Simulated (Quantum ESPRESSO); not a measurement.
**NiPSe3: which magnetic order is lowest**

A self-consistent run ends on one state, which hangs on the start. Several orders of NiPSe3 are started in Quantum ESPRESSO and their energies compared.

Main program and level: Quantum ESPRESSO 7.5; PBEsol; plane waves with GBRV 1.5 PBEsol potentials, no spin-orbit coupling.

This is a report of a sequence of runs, with most program output left out.

## (1) Set-up

It takes space group C2/m (No. 12, monoclinic). Conventional cell: a = 6.160 Å, b = 10.677 Å, c = 6.932 Å, α = 90.00°, β = 107.18°, γ = 90.00°. Nearest to Ni lie 6 Se at 2.50 to 2.51 Å. Nearest to P lie 1 P at 2.24 Å and 3 Se at 2.25 Å. Nearest to Se lie 1 P at 2.25 Å and 2 Ni at 2.50 Å. Nearest to Se lie 1 P at 2.25 Å and 2 Ni at 2.50 to 2.51 Å. Farther neighbours and most contacts between anions are not listed.

The cell comes from Materials Project 2023-11-01, a database of computed structures, and need not be the stable phase.

## (2) Start 1: ferro ++

The signs are those of the starting moments on the seeded atoms, the atoms that are given a moment.

File pw.in:

```
&CONTROL
  calculation = 'scf'
  prefix = 'pwscf'
  outdir = './tmp'
  pseudo_dir = './pseudo'
  disk_io = 'nowf'
/
&SYSTEM
  ibrav = 0
  celldm(1) = 8
  nat = 10
  ntyp = 3
  ecutwfc = 40
  ecutrho = 280
  nbnd = 57
  occupations = 'smearing'
  smearing = 'fd'
  degauss = 0.00367493
  nspin = 2
  starting_magnetization(1) = 0.1111
  starting_magnetization(2) = 0
  starting_magnetization(3) = 0
/
&ELECTRONS
  conv_thr = 2d-08
  electron_maxstep = 150
  mixing_beta = 0.3
/
ATOMIC_SPECIES
Ni     58.6934 ni_pbesol_v1.4.uspp.F.UPF
P      30.9738 p_pbesol_v1.5.uspp.F.UPF
Se     78.9710 se_pbesol_v1.uspp.F.UPF
CELL_PARAMETERS alat
   0.7275873130345   -1.2610132980997    0.0000000000000
   0.7275873130345    1.2610132980997    0.0000000000000
  -0.4836572129840    0.0000000000000    1.5644662278394
ATOMIC_POSITIONS crystal
Ni      0.3333510000    0.6666490000    0.0000000000
Ni      0.6666490000    0.3333510000    0.0000000000
P       0.9435870000    0.9435870000    0.8307960000
P       0.0564130000    0.0564130000    0.1692040000
Se      0.2815500000    0.2815500000    0.7688510000
Se      0.7184500000    0.7184500000    0.2311490000
Se      0.9227560000    0.5644540000    0.7689520000
Se      0.5644540000    0.9227560000    0.7689520000
Se      0.0772440000    0.4355460000    0.2310480000
Se      0.4355460000    0.0772440000    0.2310480000
K_POINTS automatic
4 4 4 0 0 0
```

Launch:

```sh
$ OMP_NUM_THREADS=1 mpirun -n 4 pw.x -nk 4 -in pw.in > pw.out
```

The job ended after 4.7 min (4 MPI ranks of Arm Neoverse V1, shared host; peak memory 1.1 GiB; 19 min of CPU time).

Spin moment in the atom's sphere by atom:

```tsv
atom	spin moment in the atom's sphere (μB)
Ni1	0.0019
Ni2	0.0019
P3	0.0000
P4	0.0000
Se5	0.0001
Se6	0.0001
Se7	0.0001
Se8	0.0001
Se9	0.0001
Se10	0.0001
```

This step gave:

| Item | Value |
| --- | --- |
| smearing term TS | 0.05020 eV |
| magnetization | 0.005 μB |
| absolute magnetization | 0.006 μB |
| final state | non-magnetic |

## (3) Run 2 (antiferro +−)

Changes to pw.in since step 2:

```diff
@@ -11,6 +11,6 @@
   nat = 10
-  ntyp = 3
+  ntyp = 4
   ecutwfc = 40
   ecutrho = 280
-  nbnd = 57
+  nbnd = 55
   occupations = 'smearing'
@@ -20,4 +20,5 @@
   starting_magnetization(1) = 0.1111
-  starting_magnetization(2) = 0
+  starting_magnetization(2) = -0.1111
   starting_magnetization(3) = 0
+  starting_magnetization(4) = 0
 /
@@ -29,3 +30,4 @@
 ATOMIC_SPECIES
-Ni     58.6934 ni_pbesol_v1.4.uspp.F.UPF
+Ni1    58.6934 ni_pbesol_v1.4.uspp.F.UPF
+Ni2    58.6934 ni_pbesol_v1.4.uspp.F.UPF
 P      30.9738 p_pbesol_v1.5.uspp.F.UPF
@@ -37,4 +39,4 @@
 ATOMIC_POSITIONS crystal
-Ni      0.3333510000    0.6666490000    0.0000000000
-Ni      0.6666490000    0.3333510000    0.0000000000
+Ni1     0.3333510000    0.6666490000    0.0000000000
+Ni2     0.6666490000    0.3333510000    0.0000000000
 P       0.9435870000    0.9435870000    0.8307960000
```

Elapsed: 3.7 min, on 4 MPI ranks; peak memory 1.2 GiB.

Spin moment in the atom's sphere by atom:

```tsv
atom	spin moment in the atom's sphere (μB)
Ni1	0.831
Ni2	-0.831
P3	0.000
P4	0.000
Se5	0.000
Se6	0.000
Se7	0.001
Se8	-0.001
Se9	-0.001
Se10	0.001
```

Read from the output:

```
smearing term TS       : 0.01618 eV
magnetization          : 0 μB
absolute magnetization : 2.376 μB
final state            : antiferromagnetic
```

## (4) Ranking

An order is kept where moments of 0.15 μB or more survive with the typed signs; meshes match where a doubled cell samples the same k points as the first cell.

Orders:

```tsv
start	final state	typed order kept	energy over the lowest (meV a seeded atom)	largest site moment (μB)	net moment (μB a cell of the first run)	mesh matched	CPU time (s)
ferro ++	non-magnetic	no	36.7	0.001889	0.005187	yes	1123
antiferro +-	antiferromagnetic	yes	0	0.8314	0	yes	876.6
```

## (5) The lowest state again, with its states saved

Changes to pw.in since step 3:

```diff
@@ -5,3 +5,3 @@
   pseudo_dir = './pseudo'
-  disk_io = 'nowf'
+  disk_io = 'low'
 /
@@ -14,3 +14,3 @@
   ecutrho = 280
-  nbnd = 55
+  nbnd = 59
   occupations = 'smearing'
```

Elapsed: 4.1 min, on 4 MPI ranks; peak memory 1.2 GiB.

Read from the output:

```yaml
smearing_term_ts: 0.01619 eV
magnetization: 0 μB
absolute_magnetization: 2.375 μB
final_state: antiferromagnetic
largest_moment: 0.8313 μB
```

## (6) Projections on atomic orbitals

projwfc.x projects the saved states on orthogonalised atomic orbitals of the pseudopotential files.

It took 4 s on 4 MPI ranks; peak memory 0.45 GiB; 17 s of CPU time.

```tsv
atom	moment in the sphere (μB)	Löwdin moment (μB)	Löwdin charge (e)
Ni1	0.831	0.810	18.502
Ni2	-0.831	-0.810	18.502
P3	0.000	0.000	4.578
P4	0.000	0.000	4.578
Se5	0.000	0.000	5.850
Se6	0.000	0.000	5.850
Se7	0.001	0.000	5.841
Se8	-0.001	0.000	5.841
Se9	-0.001	0.000	5.841
Se10	0.001	0.000	5.841
```

## (7) Results

| Quantity | Value |
| --- | --- |
| lowest state found | antiferromagnetic (from antiferro +-) |
| largest site moment | 0.831 μB |
| state without moments | 36.7 meV a seeded atom higher |

**Reading.** 1 start lost its moments. The largest moment reads 0.83 μB in the sphere and 0.81 μB by Löwdin projection; a site moment hangs on how space is shared out. This is the lowest of 2 collinear or spinless starts, no proof of the ground state.

[Logs and program files are shortened in this print: banners, set-up blocks, solver, clock and traceback lines can be left out without a mark of their own.]

[Logs are printed without paths, hosts, clocks, repeated set-up lines and the standing remarks that a program may print on its own settings, such as how far it seeks lower states.]

[Hosts, paths, dates, database ids (printed as entryN), source tags and the programs' standing remarks are cut or masked in the printed files.]

[Where a cell is said to come from a database of computed structures, the database is the Materials Project.]
